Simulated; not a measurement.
# RbBrF4 (layers cut from the bulk crystal): converging the G0W0 gap

Wanted: a G0W0 gap for RbBrF4 (layers cut from the bulk crystal) that is converged in bands and cutoff, or an estimate of the limit.

Method: G0W0 on PBE, plane waves, PAW.

## 1. Set-up

The cell holds 12 atoms: 8 F, 2 Rb and 2 Br. Cell: a = 7.157 Å, b = 7.157 Å, c = 28.500 Å, α = 90.0°, β = 90.0°, γ = 90.0°. It derives from RbBrF4. Vacuum lies along c.

Coordinates:

```cif
data_structure
_symmetry_space_group_name_H-M 'P 1'
_symmetry_Int_Tables_number 1
_cell_length_a 7.1572
_cell_length_b 7.1572
_cell_length_c 28.5000
_cell_angle_alpha 90.000
_cell_angle_beta 90.000
_cell_angle_gamma 90.000
_cell_volume 1459.92
loop_
_atom_site_label
_atom_site_type_symbol
_atom_site_fract_x
_atom_site_fract_y
_atom_site_fract_z
_atom_site_occupancy
F1 F 0.97671 0.24431 0.45385 1
F2 F 0.75569 0.74431 0.45385 1
F3 F 0.25569 0.52329 0.45385 1
F4 F 0.47671 0.02329 0.45385 1
Rb5 Rb 0.11620 0.88380 0.50000 1
Rb6 Rb 0.61620 0.38380 0.50000 1
Br7 Br 0.11620 0.38380 0.50000 1
Br8 Br 0.61620 0.88380 0.50000 1
F9 F 0.25569 0.52329 0.54615 1
F10 F 0.47671 0.02329 0.54615 1
F11 F 0.75569 0.74431 0.54615 1
F12 F 0.97671 0.24431 0.54615 1
```

The structure was relaxed with PBE-D3(BJ). The runs that relaxed it are not among those shown. The default PAW set here is soft_2. Its files were made with PBE. The Coulomb interaction is cut off across the vacuum.

## 2. 414 empty bands, screening to 25 eV

G0W0 replaces the xc potential by the self-energy, built once from these orbitals. Only a window of levels is corrected, while the sums run over the empty bands that the input names.

input.yaml reads:

```yaml
crystal:
  lattice:
    - [7.1571801264, 0.0, 0.0]
    - [0.0, 7.1571801264, 0.0]
    - [0.0, 0.0, 28.5]
  atoms:
    - { symbol: F, position: [0.9767126762, 0.2443116762, 0.45385248] }
    - { symbol: F, position: [0.7556883238, 0.7443116762, 0.45385248] }
    - { symbol: F, position: [0.2556883238, 0.5232873238, 0.45385248] }
    - { symbol: F, position: [0.4767126762, 0.0232873238, 0.45385248] }
    - { symbol: Rb, position: [0.1162005, 0.8837995, 0.5] }
    - { symbol: Rb, position: [0.6162005, 0.3837995, 0.5] }
    - { symbol: Br, position: [0.1162005, 0.3837995, 0.5] }
    - { symbol: Br, position: [0.6162005, 0.8837995, 0.5] }
    - { symbol: F, position: [0.2556883238, 0.5232873238, 0.54614752] }
    - { symbol: F, position: [0.4767126762, 0.0232873238, 0.54614752] }
    - { symbol: F, position: [0.7556883238, 0.7443116762, 0.54614752] }
    - { symbol: F, position: [0.9767126762, 0.2443116762, 0.54614752] }
  periodic: [true, true, false]
kpoints:
  mp_grid: { grid: [2, 2, 1] }
hamiltonian:
  xc: pbe
scf:
  occupations: { method: fixed }
gw:
  n_empty_bands: 414
  ecut_chi: 25
  qp_bands: [v4, c4]
  qp_kpoints: band_edges
  screening: { model: contour_deformation }
```

Launch:

```bash
> dft run input.yaml --threads 4 --pin off --max-ram 17510MiB --backend cpu --events-out ev --progress --plain --runs-dir out
```

Numbers of over 12 decimals in the logs are rounded to 6 here.

What it wrote:

```text
Engine: dft, aarch64-unknown-linux-gnu
Pseudopotentials: kind: paw
Pseudopotential: F, paw, valence charge 7, recommended cutoff 420 eV (normal), F.paw
Pseudopotential: Rb, paw, valence charge 9, recommended cutoff 420 eV (normal), Rb.paw
Pseudopotential: Br, paw, valence charge 7, recommended cutoff 420 eV (normal), Br.paw
Functional definition: PBE
  parameter kappa = 0.804
  parameter beta = 0.066725
  exchange = pbe_x(kappa = kappa, mu = beta*pi^2/3)
  correlation = pbe_c(beta = beta)
Crystal: 12 atoms, lattice volume = 1459.919 Å³
Basis set: ecut = 420 eV, 28459 PW (Γ)
Bands: 56, of which v1, the nominal top of the filled ones, is band 44 counted from 1 (43 counted from 0)
Symmetry: 16 space group operations
Space group: P4/mbm (ITA 127), of the structure as read, at distance tolerance 1.1e-4 Å
k-points: 3 of 4
Non-local potential: F, projectors of the file, l = 0: 2, l = 1: 2, l = 2: 1
Non-local potential: Rb, projectors of the file, l = 0: 3, l = 1: 2, l = 2: 2
Non-local potential: Br, projectors of the file, l = 0: 2, l = 1: 2, l = 2: 2
PAW form: soft (Blöchl's): semilocal exchange-correlation on the pseudo side does not see the compensation charge
PAW one-centre angular grid: F, 110 points (default); XC on 64 Gauss nodes
PAW one-centre angular grid: Rb, 110 points (default); XC on 64 Gauss nodes
PAW one-centre angular grid: Br, 110 points (default); XC on 64 Gauss nodes
Initial density: superposition of atomic densities (neutral atoms: chi_scale 0, normalization atom), corrected by the library's trained network
Initial wavefunctions: pseudopotential atomic-orbital guess
Functional: x = pbe(κ = 0.804, μ = 0.219515), c = pbe(β = 0.066725)
SCF iter   1: F=—  HF=-18564.834381 eV  |F-HF|=—  |Δ(HF+E_count)|=         —  Δρ=7.07e-4  dr2=9.64e-3  ethr=1.77e-3  ⟨swp⟩=6.0  Hψ=684  notcnv=0  defer=30
preconditioner: auto → Resta (q_TF=auto, 1.708 Å⁻¹)  ε∞=1.5  [insulator: Δε(μ)=3.550 eV  Ē_g=11.233 eV  n_scr=110 (ndim 8)  ℏωp=8.0 eV  f_vac=0.820  ε∞_Penn≈1.5  vacuum switching on, ρ_ref=9.2e-3 e/Å³]
SCF iter   2: F=—  HF=-18564.836831 eV  |F-HF|=—  |Δ(HF+E_count)|=   2.45e-3  Δρ=5.02e-4  dr2=2.72e-3  ethr=1.09e-5  ⟨swp⟩=3.0  Hψ=413  notcnv=0  defer=30
SCF iter   3: F=—  HF=-18564.837629 eV  |F-HF|=—  |Δ(HF+E_count)|=   7.98e-4  Δρ=1.92e-4  dr2=7.56e-4  ethr=3.09e-6  ⟨swp⟩=2.7  Hψ=271  notcnv=0  defer=30
SCF iter   4: F=—  HF=-18564.838935 eV  |F-HF|=—  |Δ(HF+E_count)|=   1.31e-3  Δρ=2.69e-5  dr2=1.25e-5  ethr=8.59e-7  ⟨swp⟩=3.0  Hψ=273  notcnv=0  defer=30
SCF iter   5: F=—  HF=-18564.838963 eV  |F-HF|=—  |Δ(HF+E_count)|=   2.85e-5  Δρ=1.06e-5  dr2=9.27e-7  ethr=1.42e-8  ⟨swp⟩=2.7  Hψ=303  notcnv=0  defer=30
SCF iter   6: F=-18564.838969 eV  HF=-18564.838969 eV  |F-HF|=8.98e-8  |Δ(HF+E_count)|=   5.10e-6  Δρ=2.16e-6  dr2=3.43e-8  ethr=1.14e-10  ⟨swp⟩=23.7  Hψ=1226  notcnv=0
SCF 1 converged in 6 iterations: F = -18564.838969 eV  dr2 = 3.43e-8
  greatest PAW one-centre occupation: 0.973 electrons in one spin orbital (limit 2), on the Rb atom at site 5 (counted from 0), in its partial waves of l = 0
NSCF: frozen V_eff on 3 k-points
G₀W₀ screening: q 1/3
[... further progress lines ...]
SCF converged after 6 iterations
Free energy (F): -18564.838969 eV
Harris-Foulkes:  -18564.838969 eV  (|F-HF|=8.98e-8)
Internal energy: -18564.838969 eV  (E = F + TS)
E sigma→0 (E₀):  -18564.838969 eV
Fermi energy:    -8.079869 eV
--- Per-component energies (eV) ---
  E_band       = -1439.528430
  E_kinetic    = 2283.853962
  E_local      = -86857.581012  (includes V_loc(G=0)·N_el)
  E_nonlocal   = 1073.670004
  E_hartree    = 41985.787470
  E_xc         = -1419.036343
  E_vxc        = -1288.069291  (∫ρ·V_xc dr)
  E_paw        = -11332.238073  (= ΣΔE_a)
  E_vpaw       = -623.011158  (= ΣTr[D̂ρ^β])
  E_aug_tail   = 0.016284  (compensation charges beyond the density's cutoff)
  E_ewald      = 35700.688740
  E_smearing   = -0.000000  (= −TS)
  E_closure    = -0.000000  (closes the sum)
  Σ components = -18564.838969   (vs F -18564.838969, Δ=0.00e0)
--- Band table (eV) ---
  k-point 0: bands = [... 40 lower, -9.3377, -9.2132, -8.0799, -8.0799, -4.5253, -4.1705, -3.8886, -3.8886, ... 8 higher]
  k-point 1: bands = [... 40 lower, -9.2592, -9.2592, -8.0976, -8.0976, -4.3609, -4.3609, -3.9436, -3.9436, ... 8 higher]
  k-point 2: bands = [... 40 lower, -9.2583, -9.2583, -8.1095, -8.1095, -4.3739, -4.3739, -3.9830, -3.9830, ... 8 higher]
  ° read free of the cell's end (the report's vacuum.weakly_bound_levels)
  °? not known for the slab's own: over its row's bound_up_to_ev there, or no deeper under its free states than its continued_xc_part_ev in size
--- G₀W₀: contour deformation, 5 samples at zero and on the imaginary axis and 1 off it, 4 q-points, 414 empty bands' worth ---
  eigenvalues of the whole cell's RPA ε∞ on this k-mesh (on a slab, of 1 + 4πα/V) = 1.0926, 1.1853, 1.1853; static W/v taken at q = 0 is 0.884621
  bands read: the sum over 458 bands ends inside a degenerate multiplet in 1 slot, whose members it reads at an even weight; the widest, k=0: bands 458 to 459 (counted from 1) at 1/2 each
  gw.qp_kpoints: band_edges: 3 of 3 stored k-points solved, in 1 pass; an edge of the gap read off the rows below is read off those points alone
  `?` marks the rows in doubt; gw_qp.tsv's column doubts and the gw_qp event give each row's grounds
    ik  band        ε_KS         Σx   Σc(E_QP)       V_xc       Z   E_QP_lin       E_QP  E_QP is
     0    41     -9.3377   -28.1601     2.4568   -23.3341  0.8313   -11.7664   -11.7069  root
     0    42     -9.2132   -28.6734     2.4500   -23.8833  0.8312   -11.6095   -11.5532  root
     0    43     -8.0799   -27.0453     3.2825   -21.0239  0.8386   -10.9201   -10.8188  root ?
     0    44     -8.0799   -27.0453     3.2825   -21.0239  0.8386   -10.9201   -10.8188  root ?
     0    45     -4.5253   -16.1258    -1.5247   -20.4438  0.8621    -1.6784    -1.7319  root
     0    46     -4.1705   -17.3608    -1.6406   -21.9965  0.8558    -1.1009    -1.1753  root
     0    47     -3.8886   -16.9905    -1.6904   -21.6570  0.8588    -0.8322    -0.9126  root
     0    48     -3.8886   -16.9905    -1.6904   -21.6570  0.8588    -0.8322    -0.9126  root
     1    41     -9.2592   -28.5386     2.4715   -23.7110  0.8309   -11.6735   -11.6153  root
     1    42     -9.2592   -28.5386     2.4715   -23.7110  0.8309   -11.6735   -11.6153  root
     1    43     -8.0976   -26.9416     3.2709   -20.9345  0.8386   -10.9348   -10.8338  root ?
     1    44     -8.0976   -26.9416     3.2709   -20.9345  0.8386   -10.9348   -10.8338  root ?
     1    45     -4.3609   -16.6792    -1.5794   -21.1462  0.8592    -1.4112    -1.4734  root
     1    46     -4.3609   -16.6792    -1.5794   -21.1462  0.8592    -1.4112    -1.4734  root
     1    47     -3.9436   -16.7200    -1.6664   -21.3138  0.8602    -0.9429    -1.0162  root
     1    48     -3.9436   -16.7200    -1.6664   -21.3138  0.8602    -0.9429    -1.0162  root
     2    41     -9.2583   -28.5283     2.4625   -23.7125  0.8311   -11.6693   -11.6116  root
     2    42     -9.2583   -28.5283     2.4625   -23.7125  0.8311   -11.6693   -11.6116  root
     2    43     -8.1095   -26.8722     3.2643   -20.8759  0.8387   -10.9422   -10.8415  root ?
     2    44     -8.1095   -26.8722     3.2643   -20.8759  0.8387   -10.9422   -10.8415  root ?
     2    45     -4.3739   -16.5989    -1.5841   -21.0685  0.8594    -1.4267    -1.4885  root
     2    46     -4.3739   -16.5989    -1.5841   -21.0685  0.8594    -1.4267    -1.4885  root
     2    47     -3.9830   -16.6037    -1.6497   -21.1535  0.8607    -1.0133    -1.0829  root
     2    48     -3.9830   -16.6037    -1.6497   -21.1535  0.8607    -1.0133    -1.0829  root
```

Elapsed: 1.8 min, on 4 threads of Arm Neoverse V1, shared host; peak memory 5.6 GiB; 7.1 min of CPU time.

Reading the cycles: dr2 is the Hartree energy of the density residual (eV), the measure of convergence; HF is the Harris–Foulkes estimate of the energy, which meets the free energy F at convergence.

Numbers from this step:

| Quantity | Value |
| --- | --- |
| bands summed | 458 |
| plane waves in the screening matrix | 399 |
| q-points in the mesh | 4 |
| G0W0 gap on the mesh | 9.087 eV |
| k of the valence top | 0, 0, 0 |
| k of the conduction bottom | 0, 0, 0 |
| starting gap on the mesh | 3.555 eV |
| Z at the valence top | 0.8386 |
| Z at the conduction bottom | 0.8621 |
| least direct G0W0 gap on the computed points | 9.087 eV |

The gap on the mesh goes from 3.55 eV to 9.09 eV, a correction of +5.53 eV. The program marks an edge row as in doubt. Between the two edge states, bare exchange in place of the xc potential would open the gap by 10.34 eV, and correlation takes back 4.81 eV.

## 3. 1000 empty bands, screening to 45 eV

Another rung: the empty bands reach about as high as the screening cutoff, so the two stay in balance.

Changes to input.yaml since step 2:

```diff
@@ -25,5 +25,6 @@
   occupations: { method: fixed }
+  convergence: { dr2_threshold: 1.0e-10 }
 gw:
-  n_empty_bands: 414
-  ecut_chi: 25
+  n_empty_bands: 1000
+  ecut_chi: 45.0
   qp_bands: [v4, c4]
```

What it wrote:

```text
[...]
Crystal: 12 atoms, lattice volume = 1459.919 Å³
Basis set: ecut = 420 eV, 28459 PW (Γ)
Bands: 56, of which v1, the nominal top of the filled ones, is band 44 counted from 1 (43 counted from 0)
[... 1 set-up line as in the run before ...]
[...]
k-points: 3 of 4
[...]
SCF iter   1: F=—  HF=-18564.834381 eV  |F-HF|=—  |Δ(HF+E_count)|=         —  Δρ=7.07e-4  dr2=9.64e-3  ethr=1.77e-3  ⟨swp⟩=6.0  Hψ=684  notcnv=0  defer=30
[...]
SCF iter   8: F=-18564.838969 eV  HF=-18564.838969 eV  |F-HF|=7.28e-12  |Δ(HF+E_count)|=   1.19e-8  Δρ=6.84e-8  dr2=3.06e-11  ethr=1.00e-12  ⟨swp⟩=23.0  Hψ=1307  notcnv=0
SCF 1 converged in 8 iterations: F = -18564.838969 eV  dr2 = 3.06e-11
[...]
NSCF: frozen V_eff on 3 k-points
WARN: eigensolver did not converge (k=2): 2 band(s) unlocked after 6 eigensolves, warm-restarted (20 sweeps on the last) at ethr=1.05e-11 eV (storage-precision floor; scheduled 1.00e-12 eV) (lowest unlocked band 1047, counted from 0; max residual 2.69e-5 eV among the unlocked bands, 2.69e-5 eV over every band; other slots of this pass that fall short are told together in one closing line; warning suppressed until the next SCF loop or pass starts)
G₀W₀ screening: q 1/3
[... further progress lines ...]
SCF converged after 8 iterations
Free energy (F): -18564.838969 eV
[...]
Internal energy: -18564.838969 eV  (E = F + TS)
E sigma→0 (E₀):  -18564.838969 eV
Fermi energy:    -8.079958 eV
[...]
--- Band table (eV) ---
[...]
0    41     -9.3378   -28.1602     2.9123   -23.3342  0.8076   -11.2889   -11.2516  root
     0    42     -9.2132   -28.6734     2.9151   -23.8833  0.8070   -11.1230   -11.0883  root
     0    43     -8.0800   -27.0454     3.6096   -21.0240  0.8212   -10.5669   -10.4918  root
     0    44     -8.0800   -27.0454     3.6096   -21.0240  0.8212   -10.5669   -10.4918  root
     0    45     -4.5253   -16.1259    -1.5832   -20.4439  0.8474    -1.7427    -1.7905  root
     0    46     -4.1706   -17.3608    -1.7136   -21.9965  0.8396    -1.1814    -1.2485  root
     0    47     -3.8887   -16.9905    -1.7716   -21.6570  0.8436    -0.9216    -0.9938  root
     0    48     -3.8887   -16.9905    -1.7716   -21.6570  0.8436    -0.9216    -0.9938  root
[...]
1    45     -4.3610   -16.6793    -1.6449   -21.1463  0.8438    -1.4833    -1.5390  root
     1    46     -4.3610   -16.6793    -1.6449   -21.1463  0.8438    -1.4833    -1.5390  root
     1    47     -3.9437   -16.7200    -1.7415   -21.3138  0.8453    -1.0258    -1.0914  root
     1    48     -3.9437   -16.7200    -1.7415   -21.3138  0.8453    -1.0258    -1.0914  root
     2    41     -9.2583   -28.5284     2.9253   -23.7125  0.8070   -11.1847   -11.1489  root *
     2    42     -9.2583   -28.5284     2.9253   -23.7125  0.8070   -11.1847   -11.1489  root *
     2    43     -8.1095   -26.8723     3.5843   -20.8759  0.8215   -10.5968   -10.5216  root *
     2    44     -8.1095   -26.8723     3.5843   -20.8759  0.8215   -10.5968   -10.5216  root *
     2    45     -4.3740   -16.5990    -1.6516   -21.0685  0.8441    -1.5007    -1.5560  root *
     2    46     -4.3740   -16.5990    -1.6516   -21.0685  0.8441    -1.5007    -1.5560  root *
     2    47     -3.9831   -16.6038    -1.7199   -21.1536  0.8460    -1.0910    -1.1532  root *
     2    48     -3.9831   -16.6038    -1.7199   -21.1536  0.8460    -1.0910    -1.1532  root *
```

Elapsed: 8.8 min, on 4 threads; peak memory 14 GiB.

Numbers from this step:

```
bands summed                                 : 1044
plane waves in the screening matrix          : 1003
q-points in the mesh                         : 4
G0W0 gap on the mesh                         : 8.701 eV
k of the valence top                         : 0, 0, 0
k of the conduction bottom                   : 0, 0, 0
starting gap on the mesh                     : 3.555 eV
Z at the valence top                         : 0.8212
Z at the conduction bottom                   : 0.8474
least direct G0W0 gap on the computed points : 8.701 eV
```

Against the run with 2×2×1 mesh, 414 empty bands, screening to 25 eV, the gap moves by −0.39 eV.

## 4. The runs together

Times are wall times on 4 threads of Arm Neoverse V1, shared host, good to a factor of about two.

| mesh | files | frequency | bands summed | cutoff (eV) | start (eV) | G0W0 (eV) | time | host memory (GiB) |
| --- | --- | --- | --- | --- | --- | --- | --- | --- |
| 2×2×1 | default PAW | contour deformation | 458 | 25 | 3.555 | 9.087 | 1.8 min | 5.6 |
| 2×2×1 | default PAW | contour deformation | 1044 | 45 | 3.555 | 8.701 | 8.8 min | 14 |

How the two edges are built up, in eV (the quasiparticle level is the starting level plus Σx plus Σc less Vxc):

| run | edge | start | Σx | Σc | Vxc | Z | QP |
| --- | --- | --- | --- | --- | --- | --- | --- |
| 458 bands | valence top | -8.08 | -27.05 | 3.28 | -21.02 | 0.84 | -10.82 |
| 458 bands | conduction bottom | -4.53 | -16.13 | -1.52 | -20.44 | 0.86 | -1.73 |
| 1044 bands | valence top | -8.08 | -27.05 | 3.61 | -21.02 | 0.82 | -10.49 |
| 1044 bands | conduction bottom | -4.53 | -16.13 | -1.58 | -20.44 | 0.85 | -1.79 |

## 5. Outcome

```json
{
  "458 bands, 25 eV": "9.087 eV",
  "1044 bands, 45 eV": "8.701 eV",
  "mesh and start": "2×2×1, PBE"
}
```

What this shows: From 458 to 1044 bands the gap moves by −0.39 eV while the time grows 4.8-fold. Σc changes by +0.33 eV at the valence top and −0.06 eV at the conduction bottom, so the valence edge carries most of the change. The mesh in the plane is coarse for a sheet; gap and any exciton binding can still move on denser ones. The many-body steps are scalar-relativistic: spin-orbit coupling is not in them.

[Paths, hosts, dates, memory and timing lines, banners, echoed tables and standing remarks are left out of the program output.]

[Logs are printed without paths, hosts, clocks, repeated set-up lines and the standing remarks that a program may print on its own settings, such as how far it seeks lower states.]

[Runs of the session that timed out or met a known fault of the program may be left out.]

[Cells called generated may have been cut or substituted from an entry of the Crystallography Open Database or the Materials Project.]

[Hosts, paths, dates, database ids (printed as entryN), source tags and the programs' standing remarks are cut or masked in the printed files.]
